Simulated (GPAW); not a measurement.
# Optical response of BaF2 (Frankdicksonite)

Wanted: where BaF2 (Frankdicksonite) starts to absorb, how strongly, and its refractive index.

Calculated with GPAW 26.7.0; DFT, PBE, plane-wave PAW (GPAW data sets), scalar-relativistic, RPA, optical limit.

## (1) The structure

Symmetry: Fm-3m, No. 225, cubic system. The conventional cell has a = 6.200 Å, b = 6.200 Å, c = 6.200 Å, α = 90.00°, β = 90.00°, γ = 90.00°. Ba has 8 F at 2.68 Å nearest. F has 4 Ba at 2.68 Å nearest. Farther neighbours and most contacts between anions are not listed.

## (2) Ground state

The self-consistent density comes first; it also tells whether there is a gap, which decides the occupations and the need for a Drude term.

This step: DFT, PBE, plane-wave PAW (GPAW data sets), scalar-relativistic, ground state (GPAW 26.7.0).

Contents of gs.py:

```python
from ase import Atoms
from ase.dft.bandgap import bandgap
from gpaw import GPAW, PW, FermiDirac

atoms = Atoms(['Ba', 'F', 'F'],
              cell=[[0.000000000000, 3.100050000000, 3.100050000000],
                    [3.100050000000, 0.000000000000, 3.100050000000],
                    [3.100050000000, 3.100050000000, 0.000000000000]],
              scaled_positions=[[0.000000000000, 0.000000000000, 0.000000000000],
                                [0.750000000000, 0.750000000000, 0.750000000000],
                                [0.250000000000, 0.250000000000, 0.250000000000]],
              pbc=[True, True, True])
atoms.calc = GPAW(mode=PW(500), xc='PBE', kpts={'size': (6, 6, 6), 'gamma': True},
                  occupations=FermiDirac(0.05), maxiter=150, txt='gs.txt')
print('energy (eV)', atoms.get_potential_energy())
print('Fermi level (eV)', atoms.calc.get_fermi_level())
print('valence electrons', atoms.calc.get_number_of_electrons())
print('gap (eV)', bandgap(atoms.calc, output=None)[0])
print('direct gap (eV)', bandgap(atoms.calc, direct=True, output=None)[0])
atoms.calc.write('gs.gpw')
```

Launch:

```sh
OMP_NUM_THREADS=1 python gs.py
```

Numbers of over 12 decimals in the logs are rounded to 6 here.

Log:

```text
__  _  _
 | _ |_)|_||  |
 |__||  | ||/\| - 26.7.0

Versions:
  Python: 3.12.14
  ASE:    3.29.0
  Numpy:  2.5.5
  Scipy:  1.18.1
  Libxc:  7.0.0

Input parameters:
  mode=PW(ecut=500.0),
  kpts=MonkhorstPack(size=(6, 6, 6), gamma=True),
  maxiter=150,
  occupations=Occupations(name='fermi-dirac', width=0.05, fixmagmom=False),
  xc=XC(name='PBE')

Diagonalizing LCAO Hamiltonian
Converting LCAO to pw mode

                     F

            F

       Ba

Atoms  # Å, Bohr magnetons
|   | symbol |        x |        y |        z |    initial magnetic moments |
| 0 |     Ba | 0.000000 | 0.000000 | 0.000000 | ( 0.0000,  0.0000,  0.0000) |
| 1 |      F | 4.650075 | 4.650075 | 4.650075 | ( 0.0000,  0.0000,  0.0000) |
| 2 |      F | 1.550025 | 1.550025 | 1.550025 | ( 0.0000,  0.0000,  0.0000) |

Unit cell  # Å
| periodic |        x |        y |        z |  lengths |    angles |
|      yes | 0.000000 | 3.100050 | 3.100050 | 4.384133 | 60.000000 |
|      yes | 3.100050 | 0.000000 | 3.100050 | 4.384133 | 60.000000 |
|      yes | 3.100050 | 3.100050 | 0.000000 | 4.384133 | 60.000000 |

Number of symmetries: 48
Symmetry operations  # r_c * U_cc + t_c -> r_c
|    | kind |            matrix            |
|  0 |  σ   |  1, 0, 0,  1, 0,-1,  1,-1, 0 |
|  1 |  C2  |  1, 0, 0,  1,-1, 0,  1, 0,-1 |
|  2 |  E   |  1, 0, 0,  0, 1, 0,  0, 0, 1 |
|  3 |  σ   |  1, 0, 0,  0, 0, 1,  0, 1, 0 |
|  4 |  C4  |  1, 0,-1,  1, 0, 0,  1,-1, 0 |
|  5 |  S6  |  1, 0,-1,  1,-1, 0,  1, 0, 0 |
|  6 |  σ   |  1, 0,-1,  0, 1,-1,  0, 0,-1 |
|  7 |  C3  |  1, 0,-1,  0, 0,-1,  0, 1,-1 |
|  8 |  S6  |  1,-1, 0,  1, 0, 0,  1, 0,-1 |
|  9 |  C4  |  1,-1, 0,  1, 0,-1,  1, 0, 0 |
| 10 |  C3  |  1,-1, 0,  0,-1, 1,  0,-1, 0 |
| 11 |  σ   |  1,-1, 0,  0,-1, 0,  0,-1, 1 |
| 12 |  σ   |  0, 1, 0,  1, 0, 0,  0, 0, 1 |
| 13 |  C4  |  0, 1, 0,  0, 1,-1, -1, 1, 0 |
| 14 |  C3  |  0, 1, 0,  0, 0, 1,  1, 0, 0 |
| 15 |  S6  |  0, 1, 0, -1, 1, 0,  0, 1,-1 |
| 16 |  C2  |  0, 1,-1,  1, 0,-1,  0, 0,-1 |
| 17 |  σ   |  0, 1,-1,  0, 1, 0, -1, 1, 0 |
| 18 |  S4  |  0, 1,-1,  0, 0,-1,  1, 0,-1 |
| 19 |  C4  |  0, 1,-1, -1, 1, 0,  0, 1, 0 |
| 20 |  C3  |  0, 0, 1,  1, 0, 0,  0, 1, 0 |
| 21 |  σ   |  0, 0, 1,  0, 1, 0,  1, 0, 0 |
| 22 |  S6  |  0, 0, 1,  0,-1, 1, -1, 0, 1 |
| 23 |  C4  |  0, 0, 1, -1, 0, 1,  0,-1, 1 |
| 24 |  S4  |  0, 0,-1,  1, 0,-1,  0, 1,-1 |
| 25 |  C3  |  0, 0,-1,  0, 1,-1,  1, 0,-1 |
| 26 |  C2  |  0, 0,-1,  0,-1, 0, -1, 0, 0 |
| 27 |  S6  |  0, 0,-1, -1, 0, 0,  0,-1, 0 |
| 28 |  S4  |  0,-1, 1,  1,-1, 0,  0,-1, 0 |
| 29 |  C4  |  0,-1, 1,  0, 0, 1, -1, 0, 1 |
| 30 |  C2  |  0,-1, 1,  0,-1, 0,  1,-1, 0 |
| 31 |  σ   |  0,-1, 1, -1, 0, 1,  0, 0, 1 |
| 32 |  C3  |  0,-1, 0,  1,-1, 0,  0,-1, 1 |
| 33 |  S6  |  0,-1, 0,  0, 0,-1, -1, 0, 0 |
| 34 |  S4  |  0,-1, 0,  0,-1, 1,  1,-1, 0 |
| 35 |  C2  |  0,-1, 0, -1, 0, 0,  0, 0,-1 |
| 36 |  C2  | -1, 1, 0,  0, 1, 0,  0, 1,-1 |
| 37 |  S6  | -1, 1, 0,  0, 1,-1,  0, 1, 0 |
| 38 |  S4  | -1, 1, 0, -1, 0, 1, -1, 0, 0 |
| 39 |  C3  | -1, 1, 0, -1, 0, 0, -1, 0, 1 |
| 40 |  S6  | -1, 0, 1,  0, 0, 1,  0,-1, 1 |
| 41 |  C2  | -1, 0, 1,  0,-1, 1,  0, 0, 1 |
| 42 |  C3  | -1, 0, 1, -1, 1, 0, -1, 0, 0 |
| 43 |  S4  | -1, 0, 1, -1, 0, 0, -1, 1, 0 |
| 44 |  C2  | -1, 0, 0,  0, 0,-1,  0,-1, 0 |
| 45 |  i   | -1, 0, 0,  0,-1, 0,  0, 0,-1 |
| 46 |  σ   | -1, 0, 0, -1, 1, 0, -1, 0, 1 |
| 47 |  C2  | -1, 0, 0, -1, 0, 1, -1, 1, 0 |

BZ-sampling:
  Number of BZ points: 216
  Number of IBZ points: 16

  Monkhorst-Pack size: [6, 6, 6]
  Monkhorst-Pack shift: [0.083333, 0.083333, 0.083333]

K-points  # in reciprocal-cell coordinates
|     |                                coordinates |     weight |
|   0 | (  0.00000000,   0.00000000,   0.00000000) | 0.00462963 |
|   1 | (  0.16666667,   0.16666667,   0.00000000) | 0.02777778 |
|   2 | (  0.16666667,   0.16666667,   0.16666667) | 0.03703704 |
|   3 | (  0.33333333,   0.16666667,   0.16666667) | 0.05555556 |
|   4 | (  0.33333333,   0.33333333,  -0.33333333) | 0.05555556 |
|   5 | (  0.33333333,   0.33333333,   0.00000000) | 0.02777778 |
|   6 | (  0.33333333,   0.33333333,   0.16666667) | 0.11111111 |
|   7 | (  0.33333333,   0.33333333,   0.33333333) | 0.03703704 |
|   8 | (  0.50000000,   0.33333333,  -0.33333333) | 0.11111111 |
|   9 | (  0.50000000,   0.33333333,  -0.16666667) | 0.05555556 |
| ... |                                            |            |
|  15 | (  0.50000000,   0.50000000,   0.50000000) | 0.01851852 |

Plane wave coefficients: 1527
Cutoff: 500.0 eV

Spin-components: 1 (collinear spins)
Bands:           13
Projectors:      16
Spin-degeneracy: 2
Datatype:        complex128

Parallelization:
  kpt:    1
  domain: 1
  band:   1

Density:
  Valence electrons: 24.0
  Components: 1
  Grid points: [24 24 24]
  Charge: 0.0  # |e|

Potential:
  Grid points: [24 24 24]

species:
  Ba:
    name:    Barium
    id:
    Z:       56.0
    valence: 10
    core:    46
    charge:  0.0  # [|e|]
    compensation charges:
      type: gauss
      rc: 0.37  # [Å]
      lmax: 2
    cutoffs:
      filter: 2.06  # [Å]
      core: 2.33  # [Å]
    projectors
    | kind |    occ | energy [eV] | rcut [Å] |
    |   5s |  2.000 |     -33.644 |    1.164 |
    |   6s |  2.000 |      -3.229 |    1.164 |
    |   5p |  6.000 |     -18.744 |    1.164 |
    |    p |        |       0.000 |    1.164 |
    |    d |        |       0.000 |    1.164 |
    |    d |        |      27.211 |    1.164 |

    Using partial waves for Ba as LCAO basis

  F:
    name:    Fluorine
    id:
    Z:       9.0
    valence: 7
    core:    2
    charge:  0.0  # [|e|]
    compensation charges:
      type: gauss
      rc: 0.20  # [Å]
      lmax: 2
    cutoffs:
      filter: 1.14  # [Å]
      core: 0.74  # [Å]
    projectors
    | kind |    occ | energy [eV] | rcut [Å] |
    |   2s |  2.000 |     -29.898 |    0.635 |
    |   2p |  5.000 |     -11.110 |    0.635 |
    |    s |        |      -2.687 |    0.635 |
    |    p |        |      16.102 |    0.635 |
    |    d |        |       0.000 |    0.635 |

    Using partial waves for F as LCAO basis

Reference energy: -226706.004082  # eV

eigensolver:
  PPCG
  Converge bands: occupied
  niter=2

density mixing:
  MSR1-Mixer
  Pratt-step length: 0.05
  Maximum mixing coefficient: 0.75
  Old densities: 10
  SVD Regularization: 0.005
  Good broyden scale: 1.0
  Trust region scale: 1.0
  Backstep threshold: 4.0
  History deletion threshold: 6.0
  Fourier metric: weight=20.0, sigma=0.015

occupation numbers:
  Fermi-Dirac:
    width: 0.0500  # eV

poisson solver:
  ecut: 4000.0  # eV

xc functional:
  name: PBE with 2 nearest neighbor stencil

convergence criteria:
- Maximum [total energy] change in last 3 cyles: 0.0005 eV / valence electron
- Maximum integral of absolute [dens]ity change: 0.0001 electrons / valence electron
- Maximum integral of absolute [eigenst]ate change: 4e-08 eV^2 / valence electron
maximum number of iterations: 150

SCF iterations
|iter     |      energy | eigst |  dens |
|iter:   1||  -17.654027 | -0.32 |       |
|iter:   2||  -17.419208 | -1.76 | -1.11 |
|iter:   3||  -16.757038 | -0.49 | -1.16 |
|iter:   4||  -16.778190 | -2.61 | -1.52 |
|iter:   5||  -16.796269 | -3.16 | -1.81 |
|iter:   6||  -16.796802 | -4.60 | -2.73 |
|iter:   7||  -16.796824c| -5.83 | -3.25 |
|iter:   8||  -16.796825c| -7.21 | -4.07c|
|iter:   9||  -16.796825c| -8.13c| -4.80c|

Converged in 9 steps
SCF loop duration: 4.974 s (0.553 s/step)
Energy contributions relative to reference atoms: (reference = -226706.004082)

Energy contributions:
  Kinetic:          20.628669
  Coulomb:         -19.468445
  Zero:              0.416760
  External:          0.000000
  Xc:              -18.373809
  Entropy:          -0.000000
  Spinorbit:         0.000000
  ----------------------------
  Free energy:     -16.796825
  Extrapolated:    -16.796825

dipole moment: (-37.506998, -37.506998, -37.506998)  # |e|*Ang

Fermi level: 4.036
Eigenvalues  # (at kpt = [0.000, 0.000, 0.000])
| band index |      eig [eV] | occ [0-2] |
|          0 |       -21.201 |     2.000 |
|        ... |               |           |
|          4 |        -6.063 |     2.000 |
|          5 |        -6.063 |     2.000 |
|          6 |         0.361 |     2.000 |
|          7 |         0.361 |     2.000 |
|          8 |         0.361 |     2.000 |
|          9 |         1.764 |     2.000 |
|         10 |         1.765 |     2.000 |
|         11 |         1.765 |     2.000 |
|         12 |         8.626 |     0.000 |

Gap: 6.796 eV
Transition (v -> c):
  (s=0, k=3, n=11, [0.33, 0.17, 0.17]) -> (s=0, k=0, n=12, [0.00, 0.00, 0.00])
Direct/indirect transitions are different
Direct gap: 6.861 eV
Transition at: (s=0, k=0, n=11, [0.00, 0.00, 0.00])

--- standard output ---
energy (eV) -16.796825
Fermi level (eV) 4.035568
valence electrons 24.0
gap (eV) 6.795843
direct gap (eV) 6.860908
```

The job ended after 6.2 s (1 thread of Arm Neoverse V2, shared host; peak memory 0.14 GiB).

This step gave:

```
energy                 : -16.80 eV
Fermi energy           : 4.036 eV
gap on the k-mesh      : 6.796 eV
direct gap on the mesh : 6.861 eV
electrons              : 24
```

There is a gap, 6.80 eV on this mesh (points off the mesh can give less), so no carriers' term is needed.

## (3) Bands for the response

The response needs many more empty bands than the density does.

This step: DFT, PBE, plane-wave PAW (GPAW data sets), scalar-relativistic, bands at fixed density (GPAW 26.7.0).

Contents of nscf.py:

```python
from ase.dft.bandgap import bandgap
from gpaw import GPAW, FermiDirac

calc = GPAW('gs.gpw').fixed_density(kpts={'size': (8, 8, 8), 'gamma': True}, nbands=47, convergence={'bands': 41},
                                    occupations=FermiDirac(0.001), txt='nscf.txt')
print('gap (eV)', bandgap(calc, output=None)[0])
print('direct gap (eV)', bandgap(calc, direct=True, output=None)[0])
print('top band over the Fermi level (eV)', min(calc.get_eigenvalues(kpt=k)[40] for k in range(len(calc.get_ibz_k_points()))) - calc.get_fermi_level())
calc.write('full.gpw', mode='all')
```

Launch:

```sh
OMP_NUM_THREADS=1 python nscf.py
```

Log:

```text
Diagonalizing LCAO Hamiltonian
Converting LCAO to pw mode
convergence criteria:
- Maximum integral of absolute [eigenst]ate change: 4e-08 eV^2 / valence electron
maximum number of iterations: 150

SCF iterations
|iter     |      energy | eigst |  dens |
|iter:   1||             | +3.54 |       |
|iter:   2||             | +2.25 |       |
|iter:   3||             | +1.31 |       |
|iter:   4||             | +0.27 |       |
|iter:   5||             | -0.77 |       |
|iter:   6||             | -1.65 |       |
|iter:   7||             | -2.49 |       |
|iter:   8||             | -3.37 |       |
|iter:   9||             | -4.24 |       |
|iter:  10||             | -5.11 |       |
|iter:  11||             | -5.94 |       |
|iter:  12||             | -6.76 |       |
|iter:  13||             | -7.35 |       |
|iter:  14||             | -7.79c|       |
SCF steps: 14
  __  _  _
 | _ |_)|_||  |
 |__||  | ||/\| - 26.7.0

Versions:
  Python: 3.12.14
  ASE:    3.29.0
  Numpy:  2.5.5
  Scipy:  1.18.1
  Libxc:  7.0.0

Input parameters:
  mode=PW(ecut=500.0),
  convergence={'bands': 41},
  gpts=array([24, 24, 24]),
  kpts=MonkhorstPack(size=(8, 8, 8), gamma=True),
  maxiter=150,
  nbands=47,
  occupations=Occupations(name='fermi-dirac', width=0.001, fixmagmom=False),
  parallel={},
  xc=XC(name='PBE')

--- standard output ---
gap (eV) 6.782630
direct gap (eV) 6.860908
top band over the Fermi level (eV) 32.024136
```

Wall time 43 s (1 thread); peak memory 0.19 GiB.

Read-outs, printed or worked out from the files:

| Property | Result |
| --- | --- |
| gap on the k-mesh | 6.783 eV |

(Part 1 of 2 ends here.)

[Machine, clock and banner lines and Python warnings are left out of the logs.]

[Logs are printed without paths, hosts, clocks, repeated set-up lines and the standing remarks that a program may print on its own settings, such as how far it seeks lower states.]

[Hosts, paths, dates, database ids (printed as entryN), source tags and the programs' standing remarks are cut or masked in the printed files.]
